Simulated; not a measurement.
Entries from a set of simulations; values are calculated unless marked as measured.

```json
{"subject": "LaPb3 (Pm-3m): electron–phonon coupling and resistivity", "lattice_ang": [[4.8811, 0.0, -0.0], [0.0, 4.8811, -0.0], [0.0, -0.0, 4.8811]], "atoms": [["La", 0.0, 1.0, 1.0], ["Pb", 1.0, 0.5, 0.5], ["Pb", 0.5, 0.0, 0.5], ["Pb", 0.5, 0.5, 0.0]], "method": "DFT PBEsol, scalar-relativistic, plane waves, PAW", "program": "unnamed code", "settings_of_one_run": "cutoff 420 eV, 6×6×6 k-mesh, Methfessel-Paxton occupations, smearing width 0.2 eV, 8×8×8 scattering mesh, 2×2×2 q-mesh", "cost": "6 runs, 9.3 min in all on 8 threads of Arm Neoverse V1, shared host (the runs of this entry)", "notes": "The program’s warnings: eigensolver not converged. No spin–orbit coupling, which matters for Pb. In the run quoted no mode is imaginary at the wavevectors of the 2×2×2 mesh; wavevectors off that mesh are interpolated. Only scattering by harmonic phonons counts; impurities, grain boundaries and thermal expansion are left out.", "results": {"run": "PBEsol, q 2×2×2, k 6×6×6, scattering 8×8×8", "coupling_constant_lambda": "0.551", "log_mean_phonon_energy_omega_log": "7.63 meV", "states_at_the_fermi_level": "1.09 states/eV/spin/cell", "resistivity_at_300_k": "17.6 μΩ cm", "drude_plasma_energy": "6.39 eV", "resistivity_times_mean_free_path": "11.6 × 10⁻¹⁶ Ω m²", "hall_coefficient_at_300_k": "2.6 × 10⁻¹¹ m³/C", "change_between_its_two_finest_scattering_meshes": "λ 6 %, resistivity at 300 K 5 %", "time_of_that_run": "4.1 min"}}
```

[Logs are printed without paths, hosts, clocks, repeated set-up lines and the standing remarks that a program may print on its own settings, such as how far it seeks lower states.]

[Hosts, paths, dates, database ids (printed as entryN), source tags and the programs' standing remarks are cut or masked in the printed files.]
